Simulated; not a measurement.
# Charge state −2 of V_Sr-S_Cl in SrCl2 (Fm-3m), part 2 of 2

How does the lattice of SrCl2 (Fm-3m) respond to V_Sr-S_Cl at charge −2, and which states lie at the filling edge? The model is a cell of 54 host atoms with 1 site emptied and S put on another atom's site.

Plane-wave PAW DFT, PBEsol; relaxation and single points of a defect supercell at fixed charge in a uniform background.

So far: Starting point; Geometry, PBEsol.

## Step 3: Single point

Level of this step: plane-wave PAW DFT, PBEsol; single point of a charged defect supercell on the structure relaxed with PBEsol.

Defect states can disperse in a cell of this size, so the energy is taken again at a 2×2×2 shifted mesh, on the relaxed structure. This run also reports how far each state near the gap is spread, and the spin density at the nuclei.

The sampling is now a 2×2×2 shifted mesh.

The input, qm2_M1.point/input.yaml:

```yaml
crystal:
  checkpoint: "../qm2_M1.relax.run"
  host: checkpoint
total_charge: -2
basis:
  ecutwfc: 420
  xc_grid: 2
hamiltonian:
  xc: pbesol
kpoints:
  mp_grid: { grid: [2, 2, 2], shift: [0.5, 0.5, 0.5] }
magnetization:
  spin_polarized: true
  initial_magnetization: 1
  spin_locking: { lock_magnetization: hard }
scf:
  occupations: { method: fermi_dirac, width: 0.01 }
  max_iter: 80
output:
  forces: true
  eigenvalues: true
  charged_corrections:
    epsilon: 3.02
    static_epsilon: 7.8
    defect_position: [0.4375, 0.291667, 0.625]
  eigenstates: { localisation: true }
  populations: true
  efg: {}
checkpoint:
  read: "../qm2_M1.relax.run"
  write: "../qm2_M1.point.run"
  compress: false
  write_wavefunctions: false
  write_every: 100000
```

Command:

```sh
$ dft run input.yaml --threads 4 --pin off --max-ram 14131MiB --backend cpu --events-out ev --progress --plain --runs-dir out
```

Numbers of over 12 decimals in the logs are rounded to 6 here.

The program printed:

```text
[...]
Warning: at least one further symmetry operation maps every atom of the structure, as the run holds it, onto an atom to within 2.17e-5 (fractional), and is not used: no operation is sought that the atoms, as the run holds them, miss by more than 2.00e-5, [...]
crystal.checkpoint: the structure is that of <dir>, a `relax` run, at its step 6: its result, under pbesol at a charge of -2 e; 53 atoms read, 0 with a starting moment; crystal.structure_sha256 for this input is
Sr: output.efg is read without spin–orbit coupling, which moves field gradients at and beside such atoms by some per cent and up to a factor of two; PAW files take it under magnetization.noncollinear and magnetization.spin_orbit
[...]
Crystal: 53 atoms, lattice volume = 1483.219 Å³
Basis set: ecut = 420 eV, 29085 PW (Γ), exchange–correlation on 144×200×200 points (8 copies of the dense FFT grid, shifted against one another)
Bands: 265, of which v1, the nominal top of the filled ones, is band 212 counted from 1 (211 counted from 0)
Symmetry: 1 space group operations
[...]
k-points: 4 of 8 (time reversal used)
[...]
Stability of the state it starts from, as read at its close in the collinear treatment: not read negative (Ritz values of 1 − χ₀K, real part plus size of imaginary part, from 0.87 to 1.3, by its mixing steps under no symmetry); [...]
Starting moments: Σ|m| = 1 μB on 53 of 53 sites; this step starts from the density that it was given
[...]
iter 1 solved again at ethr=1.46e-7 eV; its pass at ethr=3.10e-3 eV (dr2=6.17e-4 eV) is discarded
[...]
SCF iter   5: F=-97497.187078 eV  HF=-97497.187078 eV  |F-HF|=8.51e-9  |Δ(HF+E_count)|=   1.21e-7  Δρ=2.53e-7 (↑1.89e-7 ↓2.53e-7)  dr2=4.15e-9  dr2_m=1.81e-10  M=1.000 μB ∫|m|=1.081 μB  ethr=1.09e-11  ⟨swp⟩=4.4  Hψ=5302  notcnv=0
SCF 1 converged in 5 iterations: F = -97497.187078 eV  dr2 = 4.15e-9
[...]
SCF converged after 5 iterations
Magnetization: 1.0000 μB (212.0000 up, 211.0000 down)
Absolute magnetization: 1.0792 μB (∫|ρ↑−ρ↓|, with the PAW one-centre terms)
[...]
Per-site moments (μB) at R_I (Å): [(0.000447934, 1.207383), (6.706784837166543e-5, 1.231298), (7.795751842335606e-6, 1.220845), [... 50 left out ...]
Free energy (F): -97497.187078 eV
[...]
Internal energy: -97497.187078 eV  (E = F + TS)
E sigma→0 (E₀):  -97497.187078 eV
Fermi energy:    4.385788 (↑ 6.127913, ↓ 4.385788) eV
[...]
--- Forces (eV/Å), atoms counted from 1 ---
  atom   1  Sr     0.00018207     0.00273320    -0.00202780
  atom   2  Cl     0.00192967     0.00257384     0.00127517
  [... 2 atoms left out ...]
  atom   5  S     -0.00635420     0.00633323     0.00597995
  [... 2 atoms left out ...]
  atom   8  Cl     0.00110371     0.00169165     0.00292179
  [... 5 atoms left out ...]
  atom  14  Cl     0.00112777     0.00299237     0.00187389
  [... 1 atom left out ...]
  atom  16  Sr     0.00375026    -0.00355462    -0.00333895
  [... 1 atom left out ...]
  atom  18  Cl    -0.00525530    -0.00318341    -0.00326822
  [... 13 atoms left out ...]
  atom  32  Cl     0.00111485     0.00224270     0.00209058
  [... 1 atom left out ...]
  atom  34  Sr     0.00126889     0.00103812    -0.00092350
  [... 1 atom left out ...]
  atom  36  Cl    -0.00172765    -0.00362716    -0.00073491
  [... 3 atoms left out ...]
  atom  40  Sr     0.00146279    -0.00120367     0.00138376
  [... 1 atom left out ...]
  atom  42  Cl    -0.00151069    -0.00084855    -0.00342817
  [... 11 atoms left out ...]
  max |Σ_I F_I| component: 1.21e-5 eV/Å
--- PAW observables at the nuclei: V_zz in 10²¹ V/m², potentials from the cell's mean, atoms counted from 1 ---
  [... 8 lines on atoms farther from the defect left out ...]
  atom   5  S  V_zz =   +29.837286   η = 0.0011   by run symmetry: allowed
            electrostatic potential = -1631.728820 V   contact ρ = 19703.442917 e/Å³   contact ρ_s (e/Å³): all electrons +0.120189, valence +0.353096
  [... 4 lines on atoms farther from the defect left out ...]
  atom   8  Cl V_zz =    -3.766573   η = 0.0181   by run symmetry: allowed
[...]
atom  14  Cl V_zz =    -3.766386   η = 0.0181   by run symmetry: allowed
[...]
atom  16  Sr V_zz =    +4.224458   η = 0.6998   by run symmetry: allowed
[...]
atom  18  Cl V_zz =    -3.211446   η = 0.0155   by run symmetry: allowed
[...]
atom  32  Cl V_zz =    -3.689938   η = 0.0045   by run symmetry: allowed
[...]
atom  34  Sr V_zz =    -2.295813   η = 0.8567   by run symmetry: allowed
[...]
atom  36  Cl V_zz =    -3.278905   η = 0.0738   by run symmetry: allowed
[...]
atom  40  Sr V_zz =    -2.296842   η = 0.8570   by run symmetry: allowed
[...]
atom  42  Cl V_zz =    -3.279263   η = 0.0740   by run symmetry: allowed
[...]
--- Charged-cell corrections in eV (Makov–Payne, q = -2.000 e, ε = 3.020 of the electrons, 7.800 with the ions) ---
[...]
E_corr1          = +2.344953  (monopole, q²α_M/2εL)
  F Makov-Payne    = n/a  (the rows are of the electrons' constant alone; dft place-levels tells what screens the charge)
[...]
--- Band table (eV; the first three rows and the last of 8) ---
[...]
[... further k-points left out ...]
--- Löwdin populations: 53 sites ---
  site symbol       q [e]    m [muB]
     0     Sr      8.3681     0.0001
     1     Cl      7.7255     0.0000
  [... 2 atoms left out ...]
     4      S      6.7348     0.9109
  [... 2 atoms left out ...]
     7     Cl      7.7238     0.0000
  [... 5 atoms left out ...]
    13     Cl      7.7238     0.0000
  [... 1 atom left out ...]
    15     Sr      8.3729    -0.0011
  [... 1 atom left out ...]
    17     Cl      7.7163     0.0138
  [... 13 atoms left out ...]
    31     Cl      7.7272     0.0003
  [... 1 atom left out ...]
    33     Sr      8.3764    -0.0014
  [... 1 atom left out ...]
    35     Cl      7.7137     0.0141
  [... 3 atoms left out ...]
    39     Sr      8.3764    -0.0014
  [... 1 atom left out ...]
    41     Cl      7.7137     0.0141
  [... 11 atoms left out ...]
  spilling = 0.009031 (of n_electrons = 423.000000)
```

Run time: 2.2 min. Hardware: 4 threads of Intel Xeon Platinum 8488C (Sapphire Rapids), shared host; peak memory 7.3 GiB.

Under PBEsol at a 2×2×2 shifted mesh the largest force component on this structure is 0.01 eV/Å.

States next to the filling edge at the first k-point, on the run's own zero (eigenstates.tsv). The participation number counts the atoms that a state is spread over, of 53; bands count from 0.

```tsv
spin	band	energy (eV)	occupation	participation	largest share on	share
down	205	2.885	1.00	7.5	Cl44	0.31
down	206	2.992	1.00	11.3	Cl8	0.17
down	207	3.013	1.00	8.0	Cl32	0.29
down	208	3.128	1.00	9.9	Cl44	0.20
down	209	4.034	1.00	1.9	S5	0.73
down	210	4.044	1.00	1.9	S5	0.73
down	211	4.723	0.00	1.5	S5	0.81
down	212	8.542	0.00	51.4	Cl20	0.02
down	213	8.685	0.00	40.2	Sr19	0.06
down	214	8.699	0.00	33.8	Sr45	0.07
down	215	8.701	0.00	35.3	Sr1	0.06
up	206	2.987	1.00	11.3	Cl8	0.17
up	207	3.008	1.00	7.5	Cl32	0.31
up	208	3.108	1.00	8.9	Cl44	0.24
up	209	3.384	1.00	2.8	S5	0.59
up	210	3.771	1.00	2.0	S5	0.70
up	211	3.781	1.00	2.0	S5	0.70
up	212	8.537	0.00	51.5	Cl20	0.02
up	213	8.684	0.00	40.4	Sr19	0.06
up	214	8.698	0.00	33.9	Sr45	0.07
up	215	8.698	0.00	35.6	Sr1	0.06
up	216	8.802	0.00	44.8	Sr31	0.05
```

Under PBEsol at the first k-point of a 2×2×2 shifted mesh, the highest filled state is spin down, spread over 2 of 53 atoms, and the lowest empty one, 0.68 eV above it, is spin down, spread over 2 of 53 atoms.

Löwdin populations of the atoms near the centre, and their excess over far atoms of the same element, which can also hold differences between inequivalent host sites (the log counts sites from 0):

```tsv
atom	distance from the centre (Å)	electrons	excess
S5	1.66	6.735	-
Cl42	2.97	7.714	-0.008
Cl36	2.98	7.714	-0.008
Cl18	3.00	7.716	-0.005
Sr40	3.72	8.376	0.009
Sr34	3.73	8.376	0.009
Sr16	3.78	8.373	0.006
Cl14	3.92	7.724	0.002
```

The largest moments in the atoms' spheres: S5 0.69, Cl15 0.02, Cl9 0.02, Cl42 0.02, Cl36 0.02, Cl33 0.02 μB.

Contact couplings A = (2/3) μ0 ge μB gN μN ρs / (2S h), for each element's most abundant magnetic isotope:

```tsv
atom	isotope	distance from the centre (Å)	contact spin density (e/Å³)	A (MHz)
S5	33S	1.66	0.120	6.1
Cl42	35Cl	2.97	0.0640	4.2
Cl36	35Cl	2.98	0.0640	4.2
Cl18	35Cl	3.00	0.0611	4.0
Cl15	35Cl	4.54	0.0604	3.9
Cl9	35Cl	4.55	0.0604	3.9
Cl33	35Cl	4.54	0.0590	3.8
Sr34	87Sr	3.73	-0.0778	2.2
Sr40	87Sr	3.72	-0.0778	2.2
Sr16	87Sr	3.78	-0.0590	1.7
```

## Step 4: Outcome

```yaml
charge: −2
total_moment: 1.00 μB, locked in the input
energy_gained_in_the_first_finished_relaxation_of_this_state_as_set_up: 0.87 eV, from the randomly displaced start
largest_displacement_from_the_ideal_sites: 0.20 Å
atoms_nearest_to_the_centre: S 1.66, Cl 2.97, Cl 2.98, Cl 3.00, Sr 3.72, Sr 3.73, Sr 3.78 Å
highest_filled_state_at_the_first_k_point: spin down, spread over 2 of 53 atoms
lowest_empty_state_at_the_first_k_point: 0.68 eV above it, spin down, spread over 2 of 53 atoms
largest_moment_in_an_atom_s_sphere: 0.69 μB on S5
largest_contact_hyperfine_coupling: 6.1 MHz (33S, S5)
```

In words: At charge −2 the cell relaxes by 0.87 eV from its start (a figure that depends in part on that start) in its first finished relaxation; after the last one (PBEsol) atoms stand up to 0.20 Å from the ideal sites; at the first k-point the highest filled state is spread over 2 of 53 atoms and the lowest empty one lies 0.68 eV above it. The energy fell by 0.865 eV from the randomly displaced start; against the sites as typed, Cl44 ends farthest off, by 0.20 Å, once the mean shift is taken out. Keep in mind: PBEsol makes the gap too small and tends to spread out bound carriers.

[Logs are printed without paths, hosts, clocks, repeated set-up lines and the standing remarks that a program may print on its own settings, such as how far it seeks lower states.]

[Hosts, paths, dates, database ids (printed as entryN), source tags and the programs' standing remarks are cut or masked in the printed files.]

[A defect's name tells the site on which it was built; relaxed atoms can leave that site.]

[For some hosts the program warned that the k-mesh of the response run may be too coarse for force constants and the static dielectric constant; such warnings are not shown here.]
